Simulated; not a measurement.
**Optical spectrum of TiO2 (model structure), level by level**

How far do the settings move the optical read-outs of TiO2 (model structure)? The cell was made here by substitution or stacking, whether or not such a phase is known.

Main program and level: unnamed code; DFT, PBE, plane-wave PAW, default files, scalar-relativistic, independent-particle optical response without local fields.

### 1. The structure

The cell holds 3 atoms: 1 Ti and 2 O. Cell: a = 2.765 Å, b = 2.765 Å, c = 28.414 Å, α = 90.0°, β = 90.0°, γ = 120.0°. All S replaced by O in a single layer of TiS2. Vacuum lies along c. The height across the vacuum is the one that the program set for its solve, not the one typed.

### 2. Relaxation

The structure was built or cut out here, so it is relaxed before any spectrum is computed.

This step: DFT, PBE, plane-wave PAW, default files, scalar-relativistic, relaxation.

File input.yaml:

```yaml
crystal:
  lattice:
    - [2.76464216, 0.0, 0.0]
    - [-1.38232108, 2.39425035, 0.0]
    - [0.0, 0.0, 18.8475]
  atoms:
    - { symbol: Ti, position: [0.0, 0.0, 0.5] }
    - { symbol: O, position: [0.33333333, 0.66666667, 0.43879176] }
    - { symbol: O, position: [0.66666667, 0.33333333, 0.56120824] }
  periodic: [true, true, false]
kpoints:
  mp_grid: { grid: [11, 11, 1] }
scf:
  occupations: { method: fermi_dirac, width: 0.05 }
hamiltonian:
  xc: pbe
  pseudopotentials: { kind: paw }
output:
  forces: true
  stress: true
relax:
  f_tol: 0.02
  max_steps: 50
  cell: {}
```

Run with:

```
$ dft run input.yaml --threads 4 --pin off --max-ram 8192MiB --backend cpu --events-out ev --progress --plain --runs-dir out
```

Numbers of over 12 decimals in the logs are rounded to 6 here.

The log of the run:

```text
[...]
F+E_penalty+E_count = -3638.31850669 eV   max|allowed force component| = 2.757e-3 eV/Å   (the final SCF, on the basis selected at the relaxed cell)
  cell:  # Å, volume = 219.8765 Å³
    - [2.989194, 0.0, 0]
    - [-1.494597, 2.588718, 0]
    - [0, 0, 28.414489]
  atoms:
    - { symbol: Ti, position: [0, 0, 0.331653] }
    - { symbol: O, position: [0.333333, 0.666667, 0.297689] }
    - { symbol: O, position: [0.666667, 0.333333, 0.365617] }
[key lines of the parts left out:]
SCF converged after 7 iterations
Free energy (F): -3638.318507 eV
Fermi energy:    -6.896179 eV
P = ½ c Tr σ = 0.0077 N/m
```

Elapsed: 5.1 s, on 4 threads of Intel Xeon 6975P-C (Granite Rapids), shared host; peak memory 0.56 GiB.

With the open boundary the program solves in a cell lengthened to 28.4 Å along the normal; volumes below are of that cell.

Step by step:

```csv
step,energy less that of the first step (eV),largest force component (eV/Å),volume (Å³)
1,0.0000,2.0866,188.08
2,-0.7156,0.3888,206.75
3,-0.7822,0.0607,215.03
4,-0.7834,0.0321,216.74
5,-0.7834,0.0021,216.94
6*,-0.8410,0.0015,216.94
7,-0.8436,0.0007,219.42
8,-0.8434,0.0027,219.88
9*,-0.8455,0.0028,219.88
```

Relaxation steps marked * repeat the geometry before them on a plane-wave basis chosen anew for their cell, so energy and pressure can jump there.

The run keeps the 12 symmetry operations that it works with, so distortions that break them were not tested.

```csv
cell as run,before,after,change
a (Å),2.765,2.989,+8.1 %
b (Å),2.765,2.989,+8.1 %
```

The atoms that moved most (Å, along periodic axes as changes of fractional coordinates times the final cell, across vacuum about the mean position):

```csv
atom,dx,dy,dz,length
O3,0.000,0.000,-0.189,0.189
O2,0.000,0.000,0.189,0.189
```

Final coordinates:

```xyz
3
Lattice="2.9892 0.0000 0.0000 -1.4946 2.5887 0.0000 0.0000 0.0000 28.4145" Properties=species:S:1:pos:R:3
Ti    0.0000    0.0000    9.4238
O     0.0000    1.7258    8.4587
O     1.4946    0.8629   10.3888
```

The relaxation ends with a largest force component of 0.0028 eV/Å.

### 3. Spectrum

With the density converged, the vertical transitions are summed over the zone.

This step: DFT, PBE, plane-wave PAW, default files, scalar-relativistic, independent-particle optical response without local fields.

File input.yaml:

```yaml
crystal:
  lattice:
    - [2.9891944467, 0.0, 0.0]
    - [-1.4945972233, 2.5887183277, 0.0]
    - [0.0, 0.0, 16.93]
  atoms:
    - { symbol: Ti, position: [0.0, 0.0, 0.5] }
    - { symbol: O, position: [0.3333333333, 0.6666666667, 0.44299685] }
    - { symbol: O, position: [0.6666666667, 0.3333333333, 0.55700315] }
kpoints:
  mp_grid: { grid: [10, 10, 1] }
scf:
  occupations: { method: fixed }
hamiltonian:
  xc: pbe
  pseudopotentials: { kind: paw }
output:
  optics:
    e_range: [0, 20]
    de: 0.05
    sigma: 0.1
    nscf_kmesh: { grid: [18, 18, 1] }
    bands: { spectra_wanted_up_to: 20 }
```

The log of the run:

```text
[...]
Crystal: 3 atoms, lattice volume = 131.007 Å³
Basis set: ecut = 420 eV, 2481 PW (Γ)
Bands: 16, of which v1, the nominal top of the filled ones, is band 12 counted from 1 (11 counted from 0)
[...]
k-points: 14 of 100
[...]
SCF 1 converged in 10 iterations: F = -3638.318367 eV  dr2 = 2.11e-13
[...]
SCF converged after 10 iterations
Free energy (F): -3638.318367 eV
[...]
Fermi energy:    -4.308083 eV
[...]
(head of the table of spectra)
# eps_inf(xx yy zz) = 2.709274 2.709274 1.909157
# eps_inf_bands = all
# eps_inf_summed_bands(xx yy zz) = 2.679622 2.679622 1.877397
# eps_inf_completed(xx yy zz) = 2.709274 2.709274 1.909157
# k_sum = mesh_cells
# eps2_relative_error = 0.0008
# eps_inf_relative_error = 0.0040
# f_sum_n_eff(xx yy zz) = 13.227779 13.227779 12.995974 of n_electrons = 24.000000
# f_sum_n_eff_momentum_only(xx yy zz) = 11.230032 11.230032 11.177890
# n_bands = 47
# n_bands_set_by = photon_energy
# valid_up_to_ev = 26.435471
# evaluated_top_ev = 87.550000
# all_electron_strengths = true
# band_completion = completed
# lanczos_steps = 8
# wanted_up_to_ev = 20.000000
# change_inside_cells = 0.0014 (estimated)
```

The job ended after 5.9 s (4 threads; peak memory 0.84 GiB).

Read-outs, printed or worked out from the files:

| Property | Result |
| --- | --- |
| static polarisability along x | 2.303 Å |
| onset (0.5 % absorbance, or the direct gap if higher) | 2.891 eV |
| strongest absorbance peak | 7.161 eV |
| peak absorbance | 18.14 % |
| least direct gap on the mesh | 2.891 eV |
| bands summed | 47 |
| spectra valid up to | 26.44 eV |
| program's estimate of the k-sum error in Im epsilon | 0.08 % |
| electrons in the f-sum | 13.23 |

The absorbance of the free sheet, E ∥ x or y has structure finer than the step of the table below, so its rows give means over 0.5 eV, whole bins alone (the curve runs from 0 to 20 eV). Peaks (eV: height): 3.70: 7.12, 4.40: 12.9, 5.50: 9.51, 6.05: 16.6, 7.15: 18.1, 7.95: 15.8, 9.75: 8.30.

Absorbance of the free sheet, E ∥ x or y against photon energy; means over each step:

```csv
photon energy (eV),"absorbance of the free sheet, E ∥ x or y (%)"
2.0,0
2.5,0.00475
3.0,2.66
3.5,6.04
4.0,5.63
4.5,10.1
5.0,6.99
5.5,6.93
6.0,10.8
6.5,13.0
7.0,16.4
7.5,10.8
8.0,10.9
8.5,4.56
9.0,4.38
9.5,4.48
10.0,3.43
10.5,1.36
11.0,1.14
11.5,1.06
12.0,1.08
12.5,1.28
13.0,1.77
13.5,2.25
14.0,2.63
14.5,3.07
15.0,3.29
15.5,4.41
16.0,4.59
16.5,4.10
17.0,4.69
17.5,5.07
18.0,5.60
18.5,5.45
19.0,5.66
19.5,5.56
```

### 4. Scissors of 0.8 eV

The gap is opened by hand; the transitions move up and the static response falls.

input.yaml: that of step 3 with these lines changed.

```diff
@@ -21,2 +21,3 @@
     sigma: 0.1
+    scissors: 0.8
     nscf_kmesh: { grid: [18, 18, 1] }
```

The log of the run:

```text
[...]
Crystal: 3 atoms, lattice volume = 131.007 Å³
Basis set: ecut = 420 eV, 2481 PW (Γ)
Bands: 16, of which v1, the nominal top of the filled ones, is band 12 counted from 1 (11 counted from 0)
[...]
k-points: 14 of 100
[...]
SCF 1 converged in 10 iterations: F = -3638.318367 eV  dr2 = 2.11e-13
[...]
SCF converged after 10 iterations
Free energy (F): -3638.318367 eV
[...]
Fermi energy:    -4.308083 eV
[...]
(head of the table of spectra)
# eps_inf(xx yy zz) = 2.494529 2.494529 1.818717
# eps_inf_bands = all
# eps_inf_summed_bands(xx yy zz) = 2.463436 2.463436 1.784389
# eps_inf_completed(xx yy zz) = 2.494529 2.494529 1.818717
# k_sum = mesh_cells
# eps2_relative_error = 0.0008
# eps_inf_relative_error = 0.0040
# f_sum_n_eff(xx yy zz) = 13.062612 13.062612 12.716316 of n_electrons = 24.000000
# f_sum_n_eff_momentum_only(xx yy zz) = 11.091486 11.091486 10.965300
# n_bands = 45
# n_bands_set_by = photon_energy
# valid_up_to_ev = 26.085457
# evaluated_top_ev = 88.000000
# all_electron_strengths = true
# band_completion = completed
# lanczos_steps = 8
# wanted_up_to_ev = 20.000000
# change_inside_cells = 0.0017 (estimated)
```

The job ended after 5.7 s (4 threads; peak memory 0.85 GiB).

This step gave:

```
static polarisability along x                         : 2.013 Å
onset (0.5 % absorbance, or the direct gap if higher) : 3.691 eV
strongest absorbance peak                             : 7.960 eV
peak absorbance                                       : 19.72 %
least direct gap on the mesh                          : 3.691 eV
bands summed                                          : 45
spectra valid up to                                   : 26.09 eV
electrons in the f-sum                                : 13.06
```

The absorbance of the free sheet has structure finer than the step of the table below, so its rows give means over 0.5 eV, whole bins alone (the curve runs from 0 to 20 eV). Peaks (eV: height): base run 3.70: 7.12, 4.40: 12.9, 5.50: 9.51, 6.05: 16.6, 7.15: 18.1, 7.95: 15.8, 9.75: 8.30; scissors of 0.8 eV 4.50: 8.52, 5.20: 14.8, 6.30: 10.7, 6.85: 18.3, 7.95: 19.7, 8.75: 17.1, 10.55: 8.91.

The runs together. Absorbance of the free sheet against photon energy; means over each step:

```csv
photon energy (eV),base run (%),scissors of 0.8 eV (%)
2.0,0,0
2.5,0.00475,0
3.0,2.66,0
3.5,6.04,0.546
4.0,5.63,5.54
4.5,10.1,7.10
5.0,6.99,9.66
5.5,6.93,9.20
6.0,10.8,7.82
6.5,13.0,7.47
7.0,16.4,15.1
7.5,10.8,15.2
8.0,10.9,17.4
8.5,4.56,11.1
9.0,4.38,8.40
9.5,4.48,5.60
10.0,3.43,3.77
10.5,1.36,5.68
11.0,1.14,1.97
11.5,1.06,1.39
12.0,1.08,1.16
12.5,1.28,1.13
13.0,1.77,1.20
13.5,2.25,1.53
14.0,2.63,2.06
14.5,3.07,2.57
15.0,3.29,2.97
15.5,4.41,3.36
16.0,4.59,3.89
16.5,4.10,4.78
17.0,4.69,4.59
17.5,5.07,4.59
18.0,5.60,4.83
18.5,5.45,5.54
19.0,5.66,5.96
19.5,5.56,5.73
```

The static polarisability goes from 2.30 to 2.01 Å, the least direct gap goes from 2.89 to 3.69 eV, the onset goes from 2.89 to 3.69 eV and the strongest peak goes from 7.16 to 7.96 eV, at about the same cost.

### 5. Functional PBEsol

Another local or semilocal functional on the same cell shows how much of the result is the choice of functional.

This step: DFT, PBEsol, plane-wave PAW, default files, scalar-relativistic, independent-particle optical response without local fields.

input.yaml: that of step 4 with these lines changed.

```diff
@@ -14,3 +14,3 @@
 hamiltonian:
-  xc: pbe
+  xc: pbesol
   pseudopotentials: { kind: paw }
@@ -21,3 +21,2 @@
     sigma: 0.1
-    scissors: 0.8
     nscf_kmesh: { grid: [18, 18, 1] }
```

The log of the run:

```text
[...]
Crystal: 3 atoms, lattice volume = 131.007 Å³
Basis set: ecut = 420 eV, 2481 PW (Γ)
Bands: 16, of which v1, the nominal top of the filled ones, is band 12 counted from 1 (11 counted from 0)
[...]
k-points: 14 of 100
[...]
SCF 1 converged in 10 iterations: F = -3599.396024 eV  dr2 = 1.79e-13
[...]
SCF converged after 10 iterations
Free energy (F): -3599.396024 eV
[...]
Fermi energy:    -4.367813 eV
[...]
(head of the table of spectra)
# eps_inf(xx yy zz) = 2.732289 2.732289 1.912717
# eps_inf_bands = all
# eps_inf_summed_bands(xx yy zz) = 2.703071 2.703071 1.881472
# eps_inf_completed(xx yy zz) = 2.732289 2.732289 1.912717
# k_sum = mesh_cells
# eps2_relative_error = 0.0008
# eps_inf_relative_error = 0.0041
# f_sum_n_eff(xx yy zz) = 13.299926 13.299926 13.077838 of n_electrons = 24.000000
# f_sum_n_eff_momentum_only(xx yy zz) = 11.326185 11.326185 11.275807
# n_bands = 47
# n_bands_set_by = photon_energy
# valid_up_to_ev = 26.483322
# evaluated_top_ev = 87.350000
# all_electron_strengths = true
# band_completion = completed
# lanczos_steps = 7
# wanted_up_to_ev = 20.000000
# change_inside_cells = 0.0013 (estimated)
```

Wall time 5.8 s (4 threads); peak memory 0.87 GiB; 21 s of CPU time.

Read-outs, printed or worked out from the files:

| Item | Value |
| --- | --- |
| static polarisability along x | 2.334 Å |
| onset (0.5 % absorbance, or the direct gap if higher) | 2.865 eV |
| strongest absorbance peak | 7.213 eV |
| peak absorbance | 17.94 % |
| least direct gap on the mesh | 2.865 eV |
| bands summed | 47 |
| spectra valid up to | 26.48 eV |
| electrons in the f-sum | 13.30 |

The absorbance of the free sheet has structure finer than the step of the table below, so its rows give means over 1 eV, whole bins alone (the curve runs from 0 to 20 eV). Peaks (eV: height): base run 3.7: 7.12, 4.4: 12.9, 5.5: 9.51, 6.0: 16.6, 7.2: 18.1, 8.0: 15.8, 9.8: 8.30; functional PBEsol 3.6: 7.14, 4.4: 13.0, 5.5: 9.44, 6.1: 16.5, 7.2: 17.9, 8.1: 16.1, 9.8: 8.24.

The runs together. Table of absorbance of the free sheet by photon energy; means over each step:

```csv
photon energy (eV),base run (%),functional PBEsol (%)
2,0,0
3,2.72,2.87
4,7.43,7.56
5,7.28,7.22
6,10.3,10.2
7,14.7,14.8
8,8.67,8.98
9,4.28,4.40
10,3.46,3.70
11,1.17,1.24
12,1.11,1.14
13,1.74,1.72
14,2.66,2.79
15,3.53,3.68
16,4.43,4.49
17,4.59,4.71
18,5.51,5.57
19,5.42,5.56
```

The static polarisability goes from 2.30 to 2.33 Å, the least direct gap goes from 2.89 to 2.87 eV, the onset goes from 2.89 to 2.87 eV and the strongest peak goes from 7.16 to 7.21 eV, at about the same cost.

### 6. Runs side by side

Times are for 4 threads of Intel Xeon 6975P-C (Granite Rapids), shared host. The runs compared:

```csv
no.,run,static polarisability along x (Å),"onset (0.5 % absorbance, or the direct gap if higher) (eV)",strongest absorbance peak (eV),time,memory (GiB)
1,spectrum,2.303,2.891,7.161,5.9 s,0.84
2,scissors of 0.8 eV,2.013,3.691,7.960,5.7 s,0.85
3,functional PBEsol,2.334,2.865,7.213,5.8 s,0.87
```

### 7. What came out

| Property | Result |
| --- | --- |
| static polarisability along x | 2.30 Å |
| onset (0.5 % absorbance, or the direct gap if higher) | 2.89 eV |
| strongest absorbance peak | 7.16 eV |
| peak absorbance | 18.1 % |

What this shows: The static polarisability moves most in “scissors of 0.8 eV” (-13 %) and “functional PBEsol” (+1 %). Lines 0.1 eV wide carry a tail of absorption under the direct gap, past the threshold already at 2.82 eV. Across the runs of step 6 the static polarisability along x runs from 2.01 Å (scissors of 0.8 eV) to 2.33 Å (functional PBEsol). Excitons and phonon-assisted transitions are missing, and so are local fields; PBE gaps are as a rule too small, which pulls the onset down and the polarisability up. In the base run ε includes the program's bounded estimate of what the bands above those summed add. In the base run the cell is 16.9 Å high, and the in-plane polarisability is (ε − 1) times that height over 4π; a run in another cell uses its own height.

[Logs are printed without paths, hosts, clocks, repeated set-up lines and the standing remarks that a program may print on its own settings, such as how far it seeks lower states.]

[Hosts, paths, dates, database ids (printed as entryN), source tags and the programs' standing remarks are cut or masked in the printed files.]
